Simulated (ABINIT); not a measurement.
# Be2C (Fm-3m): G0W0 in ABINIT against the plane-wave cutoff, part 2 of 2

How does the gap of Be2C (Fm-3m) converge in the plane-wave cutoff?

ABINIT 10.8.3; PBE and many-body steps on it, plane waves. Known limits of the many-body steps: not at the basis limit; coarse k mesh.

So far. Step 5 (Empty states on the mesh, 4×4×4 mesh, 25 bands): On this mesh the gap is 1.175 eV. Step 6 (Screening, 4×4×4 mesh, 21 bands, screening to 130.6 eV): Local fields lower ε∞ by 9 %. On a Γ-centred mesh this coarse the value itself is usually too large, while a short band sum pulls it down.

The database entry behind the starting cell differs from later determinations by our own check (0.1 to 0.3 % short, probably kX units), so it need not match the best structure at ambient conditions.

**8. Screening, 4×4×4 mesh, 21 bands, screening to 130.6 eV**

This step: RPA screening on PBE, plane waves, norm-conserving pseudopotentials.

run.abi reads:

```
acell 3*1.0 Angstrom
rprim 
  -0.000000000000 2.165000000000 2.165000000000
  2.165000000000 0.000000000000 2.165000000000
  2.165000000000 2.165000000000 -0.000000000000
ntypat 2
znucl 4 6
natom 3
typat 1 1 2
xred 
  0.250000000000 0.250000000000 0.250000000000
  0.750000000000 0.750000000000 0.750000000000
  0.000000000000 0.000000000000 0.000000000000
pp_dirpath "pseudos"
pseudos "Be.upf, C.upf"
ecut 30
ngkpt 4 4 4
nshiftk 1
shiftk 0 0 0
kptopt 1
chksymbreak 0
istwfk *1
occopt 1
irdwfk 1
optdriver 3
nband 21
ecuteps 4.8
inclvkb 2
awtr 1
symchi 1
indata_prefix "in"
outdata_prefix "out"
tmpdata_prefix "tmp"
```

The run is started by

```sh
$ OMP_NUM_THREADS=1 mpirun -n 4 abinit run.abi > log
```

Numbers of over 12 decimals in the logs are rounded to 6 here.

Output:

```text
.Version 10.8.3 of ABINIT. v10.8.2 released Aug 2026.

 Symmetries : space group Fm -3 m (#225); Bravais cF (face-center cubic)
[... echo of the input left out ...]
== DATASET  1 ==================================================================
-   mpi_nproc: 4, omp_nthreads: 1 (-1 if OMP is not activated)

--- !DatasetInfo
iteration_state: {dtset: 1, }
dimensions: {natom: 3, nkpt: 8, mband: 21, nsppol: 1, nspinor: 1, nspden: 1, mpw: 1090, }
cutoff_energies: {ecut:  30.0, pawecutdg:  -1.0, }
electrons: {nelect:   1.20000000E+01, charge:   0.00000000E+00, occopt:   1.00000000E+00, tsmear:   1.00000000E-02, }

 SCREENING: Calculation of the susceptibility and dielectric matrices

 Based on a program developped by R.W. Godby, V. Olevano, G. Onida, and L. Reining.
 Incorporated in ABINIT by V. Olevano, G.-M. Rignanese, and M. Torrent.
.Using double precision arithmetic ; gwpc =  8

[... cell and pseudopotentials left out ...]
--------------------------------------------------------------------------------

 ==== K-mesh for the wavefunctions ====
 Number of points in the irreducible wedge :     8
[... list of points left out ...]
 Together with 48 symmetry operations and time-reversal symmetry
 yields    64 points in the full Brillouin Zone.

 ==== Q-mesh for the screening function ====
 Number of points in the irreducible wedge :     8
[... list of points left out ...]
 Together with 48 symmetry operations and time-reversal symmetry
 yields    64 points in the full Brillouin Zone.

 setmesh: FFT mesh size selected  =    20x   20x   20
          total number of points  =         8000

 vcoul_init : cutoff-mode = AUXILIARY_FUNCTION
 q-points for optical limit:   1
     1)      0.000010    0.000020    0.000030

- screening: taking advantage of time-reversal symmetry
- Maximum band index for partially occupied states nbvw = 6
- Remaining bands to be divided among processors   nbcw = 15
- Number of bands treated by each node ~3

 Number of electrons calculated from density =   12.0000; Expected =   12.0000
 average of density, n =  0.087616
 r_s =    1.3967
 omega_plasma =   28.5526 [eV]

 calculating chi0 at frequencies [eV] :
  1    0.000000E+00    0.000000E+00
  2    0.000000E+00    2.855263E+01

--------------------------------------------------------------------------------
  q-point number  1        q = ( 0.000000, 0.000000, 0.000000) [r.l.u.]
--------------------------------------------------------------------------------
[... chi0 elements left out ...]
 For q-point:  0.000010 0.000020 0.000030
  dielectric constant =   8.2320
  dielectric constant without local fields =   9.0029

  Average fulfillment of the sum rule on Im[epsilon] for q-point    1 :     33.28  [%]
[... wings left out ...]
  q-point number  2        q = ( 0.250000, 0.000000, 0.000000) [r.l.u.]
--------------------------------------------------------------------------------
[... chi0 elements left out ...]
  Average fulfillment of the sum rule on Im[epsilon] for q-point    2 :     61.90  [%]

 [... 6 further q-points ...]
```

Wall time 1.7 s (4 MPI ranks of Arm Neoverse V2, shared host); peak memory 0.08 GiB.

Numbers from this step:

- ε∞ with local fields, on this mesh, along the program's q direction: 8.232
- the same without local fields: 9.003
- plasma frequency: 28.55 eV
- plane waves in the screening matrix: 65

**9. 30 Ha**

The self-energy is evaluated for the states that the input lists, and the levels follow from it, in one-shot runs by the linearised quasiparticle equation.

This step: G0W0 on PBE, plane waves, norm-conserving pseudopotentials.

run.abi: that of step 8 with these lines changed.

```diff
@@ -24,8 +24,17 @@
 irdwfk 1
-optdriver 3
+optdriver 4
 nband 21
+gwcalctyp 0
+ecutsigx 30
+symsigma 1
+nkptgw 2
+kptgw 
+  0.0000000000 0.0000000000 0.0000000000
+  0.5000000000 0.5000000000 0.0000000000
+bdgw 
+  4 9
+  5 8
 ecuteps 4.8
-inclvkb 2
-awtr 1
-symchi 1
+irdscr 1
+ppmodel 1
 indata_prefix "in"
```

Output:

```text
.Version 10.8.3 of ABINIT. v10.8.2 released Aug 2026.

 Symmetries : space group Fm -3 m (#225); Bravais cF (face-center cubic)
[... echo of the input left out ...]
== DATASET  1 ==================================================================
-   mpi_nproc: 4, omp_nthreads: 1 (-1 if OMP is not activated)

--- !DatasetInfo
iteration_state: {dtset: 1, }
dimensions: {natom: 3, nkpt: 8, mband: 21, nsppol: 1, nspinor: 1, nspden: 1, mpw: 1090, }
cutoff_energies: {ecut:  30.0, pawecutdg:  -1.0, }
electrons: {nelect:   1.20000000E+01, charge:   0.00000000E+00, occopt:   1.00000000E+00, tsmear:   1.00000000E-02, }

 SIGMA: Calculation of the GW corrections

 Based on a program developped by R.W. Godby, V. Olevano, G. Onida, and L. Reining.
 Incorporated in ABINIT by V. Olevano, G.-M. Rignanese, and M. Torrent.
.Using double precision arithmetic ; gwpc =  8

[... cell and pseudopotentials left out ...]
--------------------------------------------------------------------------------

 ==== K-mesh for the wavefunctions ====
 Number of points in the irreducible wedge :     8
[... list of points left out ...]
 Together with 48 symmetry operations and time-reversal symmetry
 yields    64 points in the full Brillouin Zone.

 ==== Q-mesh for screening function ====
 Number of points in the irreducible wedge :     8
[... list of points left out ...]
 Together with 48 symmetry operations and time-reversal symmetry
 yields    64 points in the full Brillouin Zone.

 vcoul_init : cutoff-mode = AUXILIARY_FUNCTION
 q-points for optical limit:   1
     1)      0.000010    0.000020    0.000030
 setmesh: FFT mesh size selected  =    30x   30x   30
          total number of points  =        27000

 Number of electrons calculated from density =   12.0000; Expected =   12.0000
[...]
number of omega for Sigma on real axis              0
 max omega for Sigma on real axis  [eV]           0.00
 zcut for avoiding poles [eV]                     0.10

 EPSILON^-1 parameters (SCR file):
 dimension of the eps^-1 matrix on file             65
 dimension of the eps^-1 matrix used                65
 number of plane-waves for wavefunctions          1067
 number of bands                                    21
 number of q-points in IBZ                           8
 number of frequencies                               2
 number of real frequencies                          1
 number of imag frequencies                          1

 matrix elements of self-energy operator (all in [eV])

 Perturbative Calculation

--- !SelfEnergy_ee
iteration_state: {dtset: 1, }
kpoint     : [   0.000,    0.000,    0.000, ]
spin       : 1
KS_gap     :    4.157
QP_gap     :    5.131
Delta_QP_KS:    0.974
data: !SigmaeeData |
     Band     E0 <VxcDFT>   SigX SigC(E0)      Z dSigC/dE  Sig(E)    E-E0       E
        4   8.024 -15.028 -17.181   2.560   0.809  -0.237 -14.699   0.329   8.353
        5   8.024 -15.028 -17.181   2.560   0.809  -0.237 -14.699   0.329   8.353
        6   8.024 -15.028 -17.181   2.560   0.809  -0.237 -14.699   0.329   8.353
[...]
--- !SelfEnergy_ee
iteration_state: {dtset: 1, }
kpoint     : [   0.500,    0.500,    0.000, ]
spin       : 1
KS_gap     :    5.894
QP_gap     :    6.848
Delta_QP_KS:    0.954
data: !SigmaeeData |
     Band     E0 <VxcDFT>   SigX SigC(E0)      Z dSigC/dE  Sig(E)    E-E0       E
[...]
7   9.189 -11.114  -6.724  -3.475   0.830  -0.205 -10.354   0.759   9.948
        8  13.875 -12.480  -6.837  -4.146   0.824  -0.214 -11.247   1.233  15.108

== END DATASET(S) ==============================================================
================================================================================

 -outvars: echo values of variables after computation  --------
           etotal      0.0000000000E+00
            nband          21
             nkpt           8
          spgroup         225
 [... the other variables as echoed above ...]

 Calculation completed.
```

Elapsed: 1.6 s, on 4 MPI ranks; peak memory 0.09 GiB.

Numbers from this step:

```yaml
g0w0_gap_on_the_points_computed: 1.595 eV
starting_gap_on_the_mesh: 1.165 eV
k_of_the_valence_top: 0, 0, 0
k_of_the_conduction_bottom: 0.5, 0.5, 0
z_at_the_valence_top: 0.809
z_at_the_conduction_bottom: 0.83
least_direct_g0w0_gap_on_the_computed_points: 5.131 eV
```

The gap on the mesh goes from 1.17 eV to 1.60 eV, a correction of +0.43 eV.

**10. Screening, 4×4×4 mesh, 21 bands, screening to 130.6 eV**

This step: RPA screening on PBE, plane waves, norm-conserving pseudopotentials.

run.abi: that of step 9 with these lines changed.

```diff
@@ -15,3 +15,3 @@
 pseudos "Be.upf, C.upf"
-ecut 30
+ecut 38
 ngkpt 4 4 4
@@ -24,17 +24,8 @@
 irdwfk 1
-optdriver 4
+optdriver 3
 nband 21
-gwcalctyp 0
-ecutsigx 30
-symsigma 1
-nkptgw 2
-kptgw 
-  0.0000000000 0.0000000000 0.0000000000
-  0.5000000000 0.5000000000 0.0000000000
-bdgw 
-  4 9
-  5 8
 ecuteps 4.8
-irdscr 1
-ppmodel 1
+inclvkb 2
+awtr 1
+symchi 1
 indata_prefix "in"
```

Output:

```text
.Version 10.8.3 of ABINIT. v10.8.2 released Aug 2026.

 Symmetries : space group Fm -3 m (#225); Bravais cF (face-center cubic)
[... echo of the input left out ...]
== DATASET  1 ==================================================================
-   mpi_nproc: 4, omp_nthreads: 1 (-1 if OMP is not activated)

--- !DatasetInfo
iteration_state: {dtset: 1, }
dimensions: {natom: 3, nkpt: 8, mband: 21, nsppol: 1, nspinor: 1, nspden: 1, mpw: 1540, }
cutoff_energies: {ecut:  38.0, pawecutdg:  -1.0, }
[...]
--------------------------------------------------------------------------------
[... chi0 elements left out ...]
 For q-point:  0.000010 0.000020 0.000030
  dielectric constant =   8.2358
  dielectric constant without local fields =   9.0061

  Average fulfillment of the sum rule on Im[epsilon] for q-point    1 :     33.25  [%]
[... wings left out ...]
  q-point number  2        q = ( 0.250000, 0.000000, 0.000000) [r.l.u.]
--------------------------------------------------------------------------------
[... chi0 elements left out ...]
  Average fulfillment of the sum rule on Im[epsilon] for q-point    2 :     61.78  [%]

 [... 6 further q-points ...]
```

The job ended after 2.3 s (4 MPI ranks; peak memory 0.09 GiB; 9 s of CPU time).

This step gave:

```yaml
eps_infinity_with_local_fields_on_this_mesh_along_the_program_s_q_direction: 8.236
the_same_without_local_fields: 9.006
plasma_frequency: 28.55 eV
plane_waves_in_the_screening_matrix: 65
```

**11. 38 Ha**

This step: G0W0 on PBE, plane waves, norm-conserving pseudopotentials.

run.abi: that of step 10 with these lines changed.

```diff
@@ -24,8 +24,17 @@
 irdwfk 1
-optdriver 3
+optdriver 4
 nband 21
+gwcalctyp 0
+ecutsigx 38
+symsigma 1
+nkptgw 2
+kptgw 
+  0.0000000000 0.0000000000 0.0000000000
+  0.5000000000 0.5000000000 0.0000000000
+bdgw 
+  4 9
+  5 8
 ecuteps 4.8
-inclvkb 2
-awtr 1
-symchi 1
+irdscr 1
+ppmodel 1
 indata_prefix "in"
```

Output:

```text
.Version 10.8.3 of ABINIT. v10.8.2 released Aug 2026.

 Symmetries : space group Fm -3 m (#225); Bravais cF (face-center cubic)
[... echo of the input left out ...]
== DATASET  1 ==================================================================
-   mpi_nproc: 4, omp_nthreads: 1 (-1 if OMP is not activated)

--- !DatasetInfo
iteration_state: {dtset: 1, }
dimensions: {natom: 3, nkpt: 8, mband: 21, nsppol: 1, nspinor: 1, nspden: 1, mpw: 1540, }
cutoff_energies: {ecut:  38.0, pawecutdg:  -1.0, }
[...]
Band     E0 <VxcDFT>   SigX SigC(E0)      Z dSigC/dE  Sig(E)    E-E0       E
[...]
7   9.189 -11.110  -6.719  -3.476   0.830  -0.205 -10.351   0.759   9.948
        8  13.803 -12.523  -6.887  -4.137   0.824  -0.214 -11.288   1.235  15.037

== END DATASET(S) ==============================================================
================================================================================

 -outvars: echo values of variables after computation  --------
           etotal      0.0000000000E+00
            nband          21
             nkpt           8
          spgroup         225
 [... the other variables as echoed above ...]

 Calculation completed.
```

Elapsed: 1.9 s, on 4 MPI ranks; peak memory 0.12 GiB; 7.2 s of CPU time.

This step gave:

```yaml
g0w0_gap_on_the_points_computed: 1.606 eV
starting_gap_on_the_mesh: 1.174 eV
k_of_the_valence_top: 0, 0, 0
k_of_the_conduction_bottom: 0.5, 0.5, 0
least_direct_g0w0_gap_on_the_computed_points: 5.142 eV
```

Against the run before, the gap moves by +0.011 eV.

**12. Screening, 4×4×4 mesh, 21 bands, screening to 130.6 eV**

This step: RPA screening on PBE, plane waves, norm-conserving pseudopotentials.

run.abi: that of step 11 with these lines changed.

```diff
@@ -15,3 +15,3 @@
 pseudos "Be.upf, C.upf"
-ecut 38
+ecut 48
 ngkpt 4 4 4
@@ -24,17 +24,8 @@
 irdwfk 1
-optdriver 4
+optdriver 3
 nband 21
-gwcalctyp 0
-ecutsigx 38
-symsigma 1
-nkptgw 2
-kptgw 
-  0.0000000000 0.0000000000 0.0000000000
-  0.5000000000 0.5000000000 0.0000000000
-bdgw 
-  4 9
-  5 8
 ecuteps 4.8
-irdscr 1
-ppmodel 1
+inclvkb 2
+awtr 1
+symchi 1
 indata_prefix "in"
```

Output:

```text
.Version 10.8.3 of ABINIT. v10.8.2 released Aug 2026.

 Symmetries : space group Fm -3 m (#225); Bravais cF (face-center cubic)
[... echo of the input left out ...]
== DATASET  1 ==================================================================
-   mpi_nproc: 4, omp_nthreads: 1 (-1 if OMP is not activated)

--- !DatasetInfo
iteration_state: {dtset: 1, }
dimensions: {natom: 3, nkpt: 8, mband: 21, nsppol: 1, nspinor: 1, nspden: 1, mpw: 2200, }
cutoff_energies: {ecut:  48.0, pawecutdg:  -1.0, }
[...]
--------------------------------------------------------------------------------
[... chi0 elements left out ...]
 For q-point:  0.000010 0.000020 0.000030
  dielectric constant =   8.2364
  dielectric constant without local fields =   9.0068

  Average fulfillment of the sum rule on Im[epsilon] for q-point    1 :     33.25  [%]
[... wings left out ...]
  q-point number  2        q = ( 0.250000, 0.000000, 0.000000) [r.l.u.]
--------------------------------------------------------------------------------
[... chi0 elements left out ...]
  Average fulfillment of the sum rule on Im[epsilon] for q-point    2 :     61.80  [%]

 [... 6 further q-points ...]
```

Wall time 2.4 s (4 MPI ranks); peak memory 0.11 GiB; 9.2 s of CPU time.

Numbers from this step:

```yaml
eps_infinity_with_local_fields_on_this_mesh_along_the_program_s_q_direction: 8.236
the_same_without_local_fields: 9.007
plasma_frequency: 28.55 eV
plane_waves_in_the_screening_matrix: 65
```

**13. 48 Ha**

This step: G0W0 on PBE, plane waves, norm-conserving pseudopotentials.

run.abi: that of step 12 with these lines changed.

```diff
@@ -24,8 +24,17 @@
 irdwfk 1
-optdriver 3
+optdriver 4
 nband 21
+gwcalctyp 0
+ecutsigx 48
+symsigma 1
+nkptgw 2
+kptgw 
+  0.0000000000 0.0000000000 0.0000000000
+  0.5000000000 0.5000000000 0.0000000000
+bdgw 
+  4 9
+  5 8
 ecuteps 4.8
-inclvkb 2
-awtr 1
-symchi 1
+irdscr 1
+ppmodel 1
 indata_prefix "in"
```

Output:

```text
.Version 10.8.3 of ABINIT. v10.8.2 released Aug 2026.

 Symmetries : space group Fm -3 m (#225); Bravais cF (face-center cubic)
[... echo of the input left out ...]
== DATASET  1 ==================================================================
-   mpi_nproc: 4, omp_nthreads: 1 (-1 if OMP is not activated)

--- !DatasetInfo
iteration_state: {dtset: 1, }
dimensions: {natom: 3, nkpt: 8, mband: 21, nsppol: 1, nspinor: 1, nspden: 1, mpw: 2200, }
cutoff_energies: {ecut:  48.0, pawecutdg:  -1.0, }
[...]
Band     E0 <VxcDFT>   SigX SigC(E0)      Z dSigC/dE  Sig(E)    E-E0       E
[...]
7   9.189 -11.110  -6.719  -3.477   0.830  -0.205 -10.351   0.759   9.948
        8  13.797 -12.528  -6.896  -4.138   0.824  -0.214 -11.297   1.231  15.028

== END DATASET(S) ==============================================================
================================================================================

 -outvars: echo values of variables after computation  --------
           etotal      0.0000000000E+00
            nband          21
             nkpt           8
          spgroup         225
 [... the other variables as echoed above ...]

 Calculation completed.
```

Wall time 1.9 s (4 MPI ranks); peak memory 0.13 GiB; 7.4 s of CPU time.

This step gave:

```yaml
g0w0_gap_on_the_points_computed: 1.607 eV
starting_gap_on_the_mesh: 1.175 eV
k_of_the_valence_top: 0, 0, 0
k_of_the_conduction_bottom: 0.5, 0.5, 0
least_direct_g0w0_gap_on_the_computed_points: 5.143 eV
```

Against the run before, the gap moves by +0.001 eV.

**14. The runs together**

Times are wall times on 4 MPI ranks of Arm Neoverse V2, shared host, good to a factor of about two. A run's time includes the screening step that it read.

```tsv
run	mesh	bands	screening cutoff (eV)	DFT gap (eV)	gap on the mesh (eV)	direct (eV)	ε∞ used	time
23 Ha	4×4×4	21	130.6	1.119	1.554	5.078	8.22	3.4 s
30 Ha	4×4×4	21	130.6	1.165	1.595	5.131	8.23	3.3 s
38 Ha	4×4×4	21	130.6	1.174	1.606	5.142	8.24	4.2 s
48 Ha	4×4×4	21	130.6	1.175	1.607	5.143	8.24	4.3 s
```

**15. Summary of results**

| Item | Value |
| --- | --- |
| 23 Ha | 1.554 eV |
| 30 Ha | 1.595 eV |
| 38 Ha | 1.606 eV |
| 48 Ha | 1.607 eV |
| known limits | not at the basis limit; coarse k mesh |

What this shows: The setting moved: plane-wave cutoff. From 23 Ha to 48 Ha the gap moves by +0.05 eV. It holds to 0.03 eV from 30 Ha on. Bands and screening cutoff are coupled, so a series along one setting does not show full convergence. Bands and cutoff are finite, so the gap is not at the basis limit. The miss can reach some tenths of an eV and take either sign; the mesh is an error of its own. In the G0W0 runs levels were corrected at 2 k points alone, so a gap called «on the mesh» is the least over those, and an edge elsewhere would be missed. The 4×4×4 mesh is coarse for this cell, which bears on the long-range parts of exchange and screening.

[Paths, hosts, dates, memory and timing lines, banners, echoed tables and standing remarks are left out of the program output.]

[Logs are printed without paths, hosts, clocks, repeated set-up lines and the standing remarks that a program may print on its own settings, such as how far it seeks lower states.]

[Runs of the session that timed out or met a known fault of the program may be left out.]

[Hosts, paths, dates, database ids (printed as entryN), source tags and the programs' standing remarks are cut or masked in the printed files.]

[G0W0 gaps are taken among the corrected bands and points alone; a level outside them can change the order at an edge.]

[Where the unnamed code stands beside ABINIT at settings called matched, ABINIT's density can come from a denser mesh and the files from another edition; pairs whose starting gaps differed by over 0.03 eV were left out, so agreement reads better than it is.]
